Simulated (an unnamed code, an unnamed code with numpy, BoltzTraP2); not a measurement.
## ZnS (Wurtzite-2H): electron mobility, acoustic against temperature, fitted and tested on a withheld row

The database entry behind the starting cell differs from later determinations by our own check (about 0.4 % short), so it need not match the best structure at ambient conditions.

System: ZnS (Wurtzite-2H), 2 Zn and 2 S in the cell, space group P6_3mc. Cell as run: a = 3.738, b = 3.738, c = 6.143 Å, angles 90.0, 90.0, 120.0°, 4 atoms. From the study “What limits the mobility in ZnS (Wurtzite-2H)”.

Method: DFT LDA, scalar-relativistic, plane waves, PAW (unnamed code). Settings shared by all rows: cutoff 420 eV. The relaxation-time mobilities include in-scattering, computed again from the inputs after a first pass without it. The continuum model cannot tell whether a carrier traps itself on a few atoms, as holes do in many halides and oxides. Two models stand side by side: the polaron model dresses the carrier and counts polar modes alone, while the relaxation-time model keeps the bare mass and adds acoustic and impurity scattering, so their mobilities need not agree. Hellwarth's formula also reads low where kT is well under the phonon energy, by about 3kT/2ħω. These are closed-form models on parabolic, isotropic bands, good for trends.

Models at n = N_ionised = 1e16 cm^-3; no intervalley or optical deformation scattering.

Computed values, one withheld:

| temperature (K) | electron mobility, acoustic (cm²/Vs) |
| --- | --- |
| 100 | 53600 |
| 150 | 29200 |
| 200 | 19000 |
| 300 | 10400 |
| 400 | 6730 |
| 500 | ? |
| 700 | 2910 |

Q: Choose a law, fit it, and give the withheld electron mobility, acoustic (temperature = 500 K).

**Law.** Phonon-limited mobilities often follow a power of the temperature over a limited range, a straight line of ln μ against ln T. Only rows from 200 K up are used. In symbols, ln μ = c0 + c1 ln T, with electron mobility, acoustic in cm²/Vs.

**Fit.** Least squares on 4 rows: the means are 5.88617 for ln T and 8.973 for ln μ; the sums about the means are Sxx = 0.832076 and Sxy = -1.24702. So c1 = Sxy/Sxx = -1.4987 and c0 = 8.973 − c1 × 5.88617 = 17.794.

| temperature (K) | ln T | ln μ | computed | fit | computed − fit |
| --- | --- | --- | --- | --- | --- |
| 200 | 5.2983 | 9.8522 | 19000 | 19023.6 | -23.6 |
| 300 | 5.7038 | 9.2496 | 10400 | 10360.1 | 39.9 |
| 400 | 5.9915 | 8.8143 | 6730 | 6731.4 | -1.4 |
| 700 | 6.5511 | 7.9759 | 2910 | 2909.9 | 0.1 |

The exponent is c1 = -1.5, so μ goes as T^-1.5 over this range. This recovers the T^(−3/2) law that the deformation-potential formula has built in.

**Prediction.** At temperature = 500 K, ln T = 6.2146, the fit gives ln μ = 8.4802, so the law predicts 4818.3 cm²/Vs. The computed value is 4810 cm²/Vs, 8.3 below the prediction (0.2 % of it). The row lies between fitted rows, so this is an interpolation.

Wall times in the study that this comes from, which may hold more runs than are used here (LDA, ZnS, 4 atoms), all on 2 threads of Intel Xeon at 2.60GHz (Ice Lake), shared host:

| program | run | k-mesh | cutoff | dense mesh | runs | wall time |
| --- | --- | --- | --- | --- | --- | --- |
| unnamed code | SCF | 6×6×4 | 420 eV | – | 2 | 2.6 to 11 s each |
| unnamed code | cell relaxation | 9×9×6 | 420 eV | – | 2 | 6.5 to 19 s each |
| unnamed code | SCF | 9×9×6 | 420 eV | – | 1 | 2.8 s |
| unnamed code | SCF, dense-mesh levels and bands, from a saved state | 9×9×6 | 420 eV | 18×18×10 | 1 | 14 s |
| unnamed code | SCF and states at listed k-points, from a saved state | 9×9×6 | 420 eV | – | 3 | 3.8 to 10 s each |
| BoltzTraP2 | BoltzTraP2 interpolation and integration | – | – | 18×18×10 | 1 | 5.7 s |
| unnamed code | relaxation of atoms and states at listed k-points | 6×6×4 | 420 eV | – | 6 | 3.1 to 9.1 s each |
| unnamed code | DFPT phonons | 9×9×6 | 420 eV | – | 1 | 1.8 min |

[Hosts, paths, dates, database ids (printed as entryN), source tags and the programs' standing remarks are cut or masked in the printed files.]
